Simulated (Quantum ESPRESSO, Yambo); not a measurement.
# Excitons of AgCl (Fm-3m) on ever denser meshes, part 3 of 4

Aim: follow the lowest exciton of AgCl (Fm-3m) as the mesh is refined.

Quantum ESPRESSO 7.5 and Yambo 5.3.0; PBE and many-body steps on it, plane waves. Known limits of the many-body steps: not at the basis limit; d shell near the gap, gap tends to lie low; no spin-orbit coupling; coarse k mesh; bindings not settled in the k mesh.

So far. Step 8 (Empty states on the mesh, 6×6×6 mesh, 23 bands): On this mesh the gap is 0.921 eV. Step 10 (k mesh (6×6×6)): The lowest state lies at 4.126 eV, 0.405 eV under the direct gap.

## 11. Empty states on the mesh, 8×8×8 mesh, 23 bands

This step: Quantum ESPRESSO 7.5; DFT, PBE, plane waves, norm-conserving pseudopotentials.

File pw.in:

```
&control
  calculation = 'nscf'
  prefix = 'x'
  outdir = 'o'
  pseudo_dir = 'pseudo'
/
&system
  ibrav = 0
  nat = 2
  ntyp = 2
  ecutwfc = 74.0
  nbnd = 23
  force_symmorphic = .true.
/
&electrons
  conv_thr = 1e-9
  electron_maxstep = 80
  diago_full_acc = .true.
  diago_thr_init = 5e-6
/
ATOMIC_SPECIES
  Ag 107.87 Ag.upf
  Cl 35.45 Cl.upf
CELL_PARAMETERS angstrom
  0.0000000000 2.7985000000 2.7985000000
  2.7985000000 0.0000000000 2.7985000000
  2.7985000000 2.7985000000 -0.0000000000
ATOMIC_POSITIONS crystal
  Ag 0.0000000000 0.0000000000 0.0000000000
  Cl 0.5000000000 0.5000000000 0.5000000000
K_POINTS automatic
  8 8 8 0 0 0
```

Command:

```console
$ OMP_NUM_THREADS=1 mpirun -n 8 pw.x -nk 4 -in pw.in > pw.out
```

What it wrote:

```text
[banner, memory and clock lines left out]
Program PWSCF v.7.5 starts

     Atomic positions and unit cell read from directory:
     o/x.save/

     Message from routine setup:
     using ibrav=0 with symmetry is DISCOURAGED, use correct ibrav instead

     bravais-lattice index     =            0
     lattice parameter (alat)  =       7.4789  a.u.
     unit-cell volume          =     295.8030 (a.u.)^3
     number of atoms/cell      =            2
     number of atomic types    =            2
     number of electrons       =        26.00
[...]
5.3988   5.3988   5.6230   6.1989   6.1989   9.2987  17.1187  18.0883
    18.0883  19.5282  19.5282  20.3791  21.8569  23.2526  23.2526

          k = 0.1768 0.1768-0.1768 (  3182 PWs)   bands (ev):

   -81.9860 -45.5133 -45.5123 -45.5123  -7.0860   3.6905   4.1794   4.1794
     5.5158   5.5158   5.7634   6.9238   6.9238  10.5954  15.4778  16.8178
    16.8178  19.7540  19.7540  20.1979  24.2124  25.7156  25.7157

          k = 0.2652 0.2652-0.2652 (  3187 PWs)   bands (ev):

     [... further k-points ...]

     highest occupied, lowest unoccupied level (ev):     7.6822    8.6036

     XML data file, pseudopotentials, collected wavefunctions
```

Run time: 3.2 s. Hardware: 8 MPI ranks of Arm Neoverse V2, shared host; peak memory 0.37 GiB.

Numbers from this step:

| Property | Result |
| --- | --- |
| gap | 0.9214 eV |
| k of the valence top | 0, 0, -0.5 |
| k of the conduction bottom | 0, 0, 0 |
| least direct gap | 3.100 eV |
| k points computed | 29 |
| lowest point of the top converged band, above the valence top | 13.44 eV |

On this mesh the gap is 0.921 eV.

## 12. Conversion and set-up

This step: Yambo 5.3.0; conversion and set-up on PBE, plane waves, norm-conserving pseudopotentials.

Command:

```console
$ (cd o/x.save; p2y > p2y.log; mv SAVE ../..); yambo > setup.log
```

What it wrote:

```text
 Yambo, version 5.3.0

 [02] CORE Variables Setup
 =========================

  [02.01] Unit cells
  ==================

  Cell kind             :  FCC
  Atoms in the cell     :  Ag  Cl
  number of Ag atoms    :  1
  number of Cl atoms    :  1

  List of atomic masses
  Mass of Ag    :  107.8700
  Mass of Cl    :  35.45000

  List of atomic coordinates    : [cc]
  Ag1       :  0.000000  0.000000  0.000000  order 1
  Cl1       :  5.288399  5.288399  5.288399  order 2

  Alat factors          :  5.288399  5.288399  5.288399 [a.u.]
  Direct lattice volume :  295.8030 [a.u.]
[...]
Q [ 1]         [rlu]:  0.000000  0.000000  0.000000
 Q [ 2]         [rlu]: -0.15337E-16 -0.15337E-16  0.12500
 Q [ 3]         [rlu]: -0.30674E-16 -0.30674E-16  0.25000
[...]
Q [ 8]         [rlu]:  0.20443E-16  0.12500      0.37500
 Q [ 9]         [rlu]:  0.86922E-17  0.12500      0.50000
 Q [10]         [rlu]:  0.58367E-17  0.12500     -0.37500
     [... 17 further rows ...]
 Q [28]         [rlu]:  0.125000 -0.500000 -0.375000
 Q [29]         [rlu]:  0.250000 -0.500000 -0.250000

  [03.01] X indexes
  =================

   [03.01.01] Sigma indexes
   ========================

 [06] Game Over & Game summary
```

## 13. k mesh (8×8×8)

This step: Bethe-Salpeter equation on PBE with a scissors shift, plane waves, norm-conserving pseudopotentials.

File bse7.in:

```
optics
bss
bse
em1s
dipoles
rim_cut
RandQpts= 1000000
RandGvec= 1 RL
Chimod= "HARTREE"
BSKmod= "SEX"
BSEmod= "resonant"
BSSmod= "d"
BSENGexx= 20 Ry
BSENGBlk= 4 Ry
% BSEQptR
 1 | 1 |
%
% BSEBands
 11 | 14 |
%
% BEnRange
 0 | 7 | eV
%
% BDmRange
 0.1 | 0.1 | eV
%
BEnSteps= 141
% BLongDir
 1 | 0 | 0 |
%
% BndsRnXs
 5 | 23 |
%
NGsBlkXs= 4 Ry
% LongDrXs
 1 | 1 | 1 |
%
% KfnQP_E
 1.407 | 1.0 | 1.0 |
%
WRbsWF
FFTGvecs= 33 Ry
```

Command:

```console
$ OMP_NUM_THREADS=1 mpirun -n 8 yambo -F bse7.in -J bse7 -C bse7 > bse7.log
```

What it wrote:

```text
 Yambo, version 5.3.0

 [02] CORE Variables Setup
 =========================

  [... cell, symmetries and grids as in the set-up ...]

  [02.05] Energies & Occupations
  ==============================

  [X] === General ===
  [X] Electronic Temperature                        :  0.000000  0.000000 [eV K]
  [X] Bosonic    Temperature                        :  0.000000  0.000000 [eV K]
  [X] Finite Temperature mode                       : no
  [X] El. density                                   :  0.59315E+24 [cm-3]
  [X] Fermi Level                                   :  7.682214 [eV]

  [X] === Gaps and Widths ===
  [X] Conduction Band Min                           :  0.921380 [eV]
  [X] Valence Band Max                              :  0.000000 [eV]
  [X] Filled Bands                                  :  13
  [X] Empty Bands                                   :  14  23
  [X] Direct Gap                                    :  3.099893 [eV]
  [X] Direct Gap localized at k                     :  2
  [X] Indirect Gap                                  :  0.921380 [eV]
  [X] Indirect Gap between kpts                     :   5   1
  [X] Last valence band width                       :  2.203018 [eV]
  [X] 1st conduction band width                     :  3.996379 [eV]

 [03] Transferred momenta grid and indexing
 ==========================================

 [BZ sampling] Q-grid is User defined and/or read from the database

 IBZ Q-points                                      :  29
 BZ  Q-points                                      :   512

 K/Q-points units:
 rlu = crystal or reduced units; cc = cartesian coordinates; iku = interal k-units

 Q [ 1]         [rlu]:  0.000000  0.000000  0.000000
 Q [ 2]         [rlu]: -0.15337E-16 -0.15337E-16  0.12500
[...]
X band range                                     :   5  23
  X e/h energy range                               : -1.000000 -1.000000 [eV]
  X Time ordering                                  : T
  X Hxc Kernel                                     : HARTREE
  X Drude frequency                                :  0.000000  0.000000
  X poles                                          :  100.0000 [o/o]
  RL vectors in the sum                            :   965
  [r,Vnl] included                                 : yes
  Field direction                                  :  0.577350E-5  0.577350E-5  0.577350E-5
  BZ energy Double Grid                            : no
  BZ energy DbGd points                            : 0
  BZ Q point size factor                           : -1.000000
  X Optical Averaged directions                    : none

 [08] Bethe Salpeter Equation driver
 ===================================

  [08.01] Bethe Salpeter Equation @q1
  ===================================

   [08.01.01] Transition pre-analysis @q1
   ======================================

   [08.01.02] Transition Groups build-up @q1
   =========================================

   [BSK] Transition groups (total):   58
   [BSK] Size (resonant):  1536
   [BSK]         (total):  1536
   [BSK] N. of matrices :  1

   [08.01.03] Loading Dipoles @q1
   ==============================

   [08.01.04] Independent Particles properties @q1
   ===============================================

   ==========================================================

   [BSE] Exchange components :   531
   [BSE] Correlation components :    59   331

    [08.01.05.01] Screened interaction header I/O
    =============================================

    [08.01.05.02] Main kernel loop
    ==============================

    [08.01.05.03] Wave-Function Phases
    ==================================

    [BSE] WF phases found       :  49.73060 [o/o]

   [08.01.06] BSE solver(s) @q1
   ============================

   [SLK-Digonalization]  Pools        :  2
   [SLK-Digonalization]  BLACS grid   :  2  2

   [08.01.07] Diago Solver @q1
   ===========================

 [11] Game Over & Game summary
```

This step gave:

```
transitions in the window                                      : 1536
direct gap of the transition levels                            : 4.507 eV
lowest state                                                   : 4.094 eV
first strong exciton (over a fiftieth of the strongest listed) : 4.125 eV
binding of the lowest state below the direct gap               : 0.4126 eV
Coulomb term of one mesh cell                                  : 0.3120 eV
```

The binding is 1.3 times the screened Coulomb term of one mesh cell (0.31 eV), so it is not shown settled.

The lowest state lies at 4.094 eV, 0.413 eV under the direct gap.

The ε₂ has structure finer than the step of the table below, so its rows give means over 0.2 eV, whole bins alone (the curve runs from 0 to 7 eV). Peaks (eV: height): BSE 4.15: 7.57, 4.75: 5.32, 5.45: 8.76; no electron-hole interaction 4.50: 3.18, 6.35: 8.67.

Field along x; broadening 0.1 eV; transition window only. Limits: finite bands, cutoff and mesh; d shell near the gap, gap tends to lie low; no spin-orbit coupling; exciton not shown settled in the k mesh. The ε₂ by photon energy; means over each step:

```tsv
photon energy (eV)	BSE	no electron-hole interaction
0.2	0.0167	0.0124
0.4	0.0182	0.0134
0.6	0.0200	0.0145
0.8	0.0220	0.0157
1.0	0.0243	0.0171
1.2	0.0271	0.0187
1.4	0.0304	0.0205
1.6	0.0344	0.0227
1.8	0.0392	0.0252
2.0	0.0452	0.0281
2.2	0.0528	0.0317
2.4	0.0626	0.0360
2.6	0.0758	0.0413
2.8	0.0942	0.0481
3.0	0.121	0.0569
3.2	0.164	0.0688
3.4	0.240	0.0855
3.6	0.401	0.111
3.8	0.891	0.153
4.0	3.72	0.237
4.2	5.56	0.475
4.4	2.91	1.73
4.6	2.65	2.96
4.8	4.52	1.85
5.0	3.77	2.06
5.2	4.46	3.09
5.4	7.83	3.24
5.6	5.85	3.54
5.8	4.39	5.37
6.0	4.02	6.02
6.2	2.20	6.48
6.4	1.39	7.92
6.6	1.36	4.33
6.8	1.12	2.76
```

## 14. Empty states on the mesh, 10×10×10 mesh, 23 bands

This step: Quantum ESPRESSO 7.5; DFT, PBE, plane waves, norm-conserving pseudopotentials.

pw.in: that of step 11 with these lines changed.

```diff
@@ -31,2 +31,2 @@
 K_POINTS automatic
-  8 8 8 0 0 0
+  10 10 10 0 0 0
```

Command:

```console
$ OMP_NUM_THREADS=1 mpirun -n 8 pw.x -nk 4 -in pw.in > pw.out
```

What it wrote:

```text
[banner, memory and clock lines left out]
Program PWSCF v.7.5 starts

     Atomic positions and unit cell read from directory:
     o/x.save/

     Message from routine setup:
     using ibrav=0 with symmetry is DISCOURAGED, use correct ibrav instead

     bravais-lattice index     =            0
     lattice parameter (alat)  =       7.4789  a.u.
     unit-cell volume          =     295.8030 (a.u.)^3
     number of atoms/cell      =            2
     number of atomic types    =            2
     number of electrons       =        26.00
[...]
5.3823   5.3823   5.5976   6.0455   6.0455   9.0752  17.4638  18.2395
    18.2395  19.6783  19.6783  20.4215  21.4667  22.7763  22.7763

          k = 0.1414 0.1414-0.1414 (  3161 PWs)   bands (ev):

   -81.9859 -45.5129 -45.5122 -45.5122  -7.1480   4.0764   4.3788   4.3788
     5.4643   5.4643   5.7031   6.6466   6.6466  10.0678  16.0953  17.3573
    17.3573  19.5365  19.5365  20.2325  23.2235  24.7240  24.7240

          k = 0.2121 0.2121-0.2121 (  3179 PWs)   bands (ev):

     [... further k-points ...]

     highest occupied, lowest unoccupied level (ev):     7.6822    8.6036

     XML data file, pseudopotentials, collected wavefunctions
```

Run time: 4.7 s. Hardware: 8 MPI ranks; peak memory 0.37 GiB; 32 s of CPU time.

This step gave:

```
gap                                                           : 0.9214 eV
k of the valence top                                          : 0, 0, -0.5
k of the conduction bottom                                    : 0, 0, 0
least direct gap                                              : 3.030 eV
k points computed                                             : 47
lowest point of the top converged band, above the valence top : 13.44 eV
```

On this mesh the gap is 0.921 eV.

## 15. Conversion and set-up

This step: Yambo 5.3.0; conversion and set-up on PBE, plane waves, norm-conserving pseudopotentials.

Command:

```console
$ (cd o/x.save; p2y > p2y.log; mv SAVE ../..); yambo > setup.log
```

What it wrote:

```text
 Yambo, version 5.3.0

 [02] CORE Variables Setup
 =========================

  [02.01] Unit cells
  ==================

  Cell kind             :  FCC
  Atoms in the cell     :  Ag  Cl
  number of Ag atoms    :  1
  number of Cl atoms    :  1

  List of atomic masses
  Mass of Ag    :  107.8700
  Mass of Cl    :  35.45000

  List of atomic coordinates    : [cc]
  Ag1       :  0.000000  0.000000  0.000000  order 1
  Cl1       :  5.288399  5.288399  5.288399  order 2

  Alat factors          :  5.288399  5.288399  5.288399 [a.u.]
  Direct lattice volume :  295.8030 [a.u.]
[...]
Q [ 1]         [rlu]:  0.000000  0.000000  0.000000
 Q [ 2]         [rlu]:  0.49621E-17 -0.19768E-17  0.10000
 Q [ 3]         [rlu]:  0.21605E-16 -0.61507E-17  0.20000
[...]
Q [ 8]         [rlu]:  0.27649E-17  0.10000      0.20000
 Q [ 9]         [rlu]:  0.99243E-17  0.10000      0.30000
 Q [10]         [rlu]:  0.35356E-16  0.10000      0.40000
     [... 35 further rows ...]
 Q [46]         [rlu]:  0.200000  0.400000 -0.300000
 Q [47]         [rlu]:  0.200000 -0.500000 -0.300000

  [03.01] X indexes
  =================

   [03.01.01] Sigma indexes
   ========================

 [06] Game Over & Game summary
```

## 16. k mesh (10×10×10)

This step: Bethe-Salpeter equation on PBE with a scissors shift, plane waves, norm-conserving pseudopotentials.

bse9.in is the same as bse7.in of step 13.

Command:

```console
$ OMP_NUM_THREADS=1 mpirun -n 8 yambo -F bse9.in -J bse9 -C bse9 > bse9.log
```

What it wrote:

```text
 Yambo, version 5.3.0

 [02] CORE Variables Setup
 =========================

  [... cell, symmetries and grids as in the set-up ...]

  [02.05] Energies & Occupations
  ==============================

  [X] === General ===
  [X] Electronic Temperature                        :  0.000000  0.000000 [eV K]
  [X] Bosonic    Temperature                        :  0.000000  0.000000 [eV K]
  [X] Finite Temperature mode                       : no
  [X] El. density                                   :  0.59315E+24 [cm-3]
[...]
==========================================================

   [BSE] Exchange components :   531
   [BSE] Correlation components :    59   331

    [08.01.05.01] Screened interaction header I/O
    =============================================

    [08.01.05.02] Main kernel loop
    ==============================

    [08.01.05.03] Wave-Function Phases
    ==================================

    [BSE] WF phases found       :  56.01729 [o/o]

   [08.01.06] BSE solver(s) @q1
   ============================

   [SLK-Digonalization]  Pools        :  2
   [SLK-Digonalization]  BLACS grid   :  2  2

   [08.01.07] Diago Solver @q1
   ===========================

 [11] Game Over & Game summary
```

Numbers from this step:

* transitions in the window: 3000
* direct gap of the transition levels: 4.437 eV
* lowest state: 4.063 eV
* first strong exciton (over a fiftieth of the strongest listed): 4.105 eV
* binding of the lowest state below the direct gap: 0.3741 eV
* Coulomb term of one mesh cell: 0.2499 eV

The binding is 1.5 times the screened Coulomb term of one mesh cell (0.25 eV), so it is not shown settled.

The lowest state lies at 4.063 eV, 0.374 eV under the direct gap.

The ε₂ has structure finer than the step of the table below, so its rows give means over 0.2 eV, whole bins alone (the curve runs from 0 to 7 eV). Peaks (eV: height): BSE 4.10: 6.96, 4.55: 5.40, 5.00: 4.99, 5.45: 9.26; no electron-hole interaction 4.50: 2.55, 4.90: 3.60, 6.15: 7.88.

Field along x; broadening 0.1 eV; transition window only. Limits: finite bands, cutoff and mesh; d shell near the gap, gap tends to lie low; no spin-orbit coupling; exciton not shown settled in the k mesh. The ε₂ by photon energy; means over each step:

```tsv
photon energy (eV)	BSE	no electron-hole interaction
0.2	0.0165	0.0123
0.4	0.0181	0.0133
0.6	0.0198	0.0143
0.8	0.0218	0.0156
1.0	0.0241	0.0169
1.2	0.0269	0.0185
1.4	0.0301	0.0203
1.6	0.0340	0.0224
1.8	0.0388	0.0249
2.0	0.0447	0.0278
2.2	0.0522	0.0313
2.4	0.0619	0.0356
2.6	0.0749	0.0408
2.8	0.0930	0.0475
3.0	0.120	0.0562
3.2	0.162	0.0678
3.4	0.236	0.0843
3.6	0.397	0.109
3.8	0.903	0.152
4.0	3.82	0.240
4.2	4.59	0.522
4.4	3.08	1.85
4.6	4.36	1.82
4.8	2.66	2.48
5.0	4.36	2.72
5.2	4.33	2.39
5.4	7.99	3.36
5.6	5.92	3.45
5.8	4.71	5.35
6.0	2.97	6.24
6.2	2.45	7.26
6.4	1.76	6.12
6.6	1.27	4.66
6.8	1.25	3.03
```

## 17. Empty states on the mesh, 12×12×12 mesh, 23 bands

This step: Quantum ESPRESSO 7.5; DFT, PBE, plane waves, norm-conserving pseudopotentials.

pw.in: that of step 14 with these lines changed.

```diff
@@ -31,2 +31,2 @@
 K_POINTS automatic
-  10 10 10 0 0 0
+  12 12 12 0 0 0
```

Command:

```console
$ OMP_NUM_THREADS=1 mpirun -n 8 pw.x -nk 4 -in pw.in > pw.out
```

What it wrote:

```text
[banner, memory and clock lines left out]
Program PWSCF v.7.5 starts

     Atomic positions and unit cell read from directory:
     o/x.save/

     Message from routine setup:
     using ibrav=0 with symmetry is DISCOURAGED, use correct ibrav instead

     bravais-lattice index     =            0
     lattice parameter (alat)  =       7.4789  a.u.
     unit-cell volume          =     295.8030 (a.u.)^3
     number of atoms/cell      =            2
     number of atomic types    =            2
     number of electrons       =        26.00
[...]
5.3731   5.3731   5.5800   5.9431   5.9431   8.9429  17.6871  18.3056
    18.3056  19.8284  19.8284  20.4311  21.2417  22.4647  22.4648

          k = 0.1179 0.1179-0.1179 (  3182 PWs)   bands (ev):

   -81.9860 -45.5127 -45.5122 -45.5122  -7.1856   4.3456   4.5281   4.5281
     5.4327   5.4327   5.6660   6.4509   6.4509   9.7152  16.5415  17.7136
    17.7136  19.4669  19.4669  20.2904  22.5896  24.0643  24.0644

          k = 0.1768 0.1768-0.1768 (  3182 PWs)   bands (ev):

     [... further k-points ...]

     highest occupied, lowest unoccupied level (ev):     7.6822    8.6036

     XML data file, pseudopotentials, collected wavefunctions
```

Run time: 5.8 s. Hardware: 8 MPI ranks; peak memory 0.38 GiB.

Numbers from this step:

```
gap                                                           : 0.9214 eV
k of the valence top                                          : 0, 0, -0.5
k of the conduction bottom                                    : 0, 0, 0
least direct gap                                              : 2.995 eV
k points computed                                             : 72
lowest point of the top converged band, above the valence top : 13.44 eV
```

On this mesh the gap is 0.921 eV.

## 18. Conversion and set-up

This step: Yambo 5.3.0; conversion and set-up on PBE, plane waves, norm-conserving pseudopotentials.

Command:

```console
$ (cd o/x.save; p2y > p2y.log; mv SAVE ../..); yambo > setup.log
```

What it wrote:

```text
 Yambo, version 5.3.0

 [02] CORE Variables Setup
 =========================

  [02.01] Unit cells
  ==================

  Cell kind             :  FCC
  Atoms in the cell     :  Ag  Cl
  number of Ag atoms    :  1
  number of Cl atoms    :  1

  List of atomic masses
  Mass of Ag    :  107.8700
  Mass of Cl    :  35.45000

  List of atomic coordinates    : [cc]
  Ag1       :  0.000000  0.000000  0.000000  order 1
  Cl1       :  5.288399  5.288399  5.288399  order 2

  Alat factors          :  5.288399  5.288399  5.288399 [a.u.]
  Direct lattice volume :  295.8030 [a.u.]
[...]
Q [ 2]         [rlu]:  0.37689E-17 -0.31700E-17  0.83333E-01
 Q [ 3]         [rlu]:  0.75378E-17 -0.63400E-17  0.16667
[...]
Q [ 8]         [rlu]:  0.28784E-17  0.83333E-01  0.83333E-01
 Q [ 9]         [rlu]:  0.85106E-17  0.83333E-01  0.16667
 Q [10]         [rlu]:  0.17021E-16  0.83333E-01  0.25000
     [... 38 further rows ...]
 Q [49]         [rlu]:  0.083333  0.250000  0.333333
 Q [50]         [rlu]:  0.083333  0.250000  0.416667

 Remaining 22 points informations can be written running with -fatlog

  [03.01] X indexes
  =================

   [03.01.01] Sigma indexes
   ========================

 [06] Game Over & Game summary
```

(Continued in part 4 of 4.)

[Paths, hosts, dates, memory and timing lines, banners, echoed tables and standing remarks are left out of the program output.]

[Logs are printed without paths, hosts, clocks, repeated set-up lines and the standing remarks that a program may print on its own settings, such as how far it seeks lower states.]

[Runs of the session that timed out or met a known fault of the program may be left out.]

[Hosts, paths, dates, database ids (printed as entryN), source tags and the programs' standing remarks are cut or masked in the printed files.]
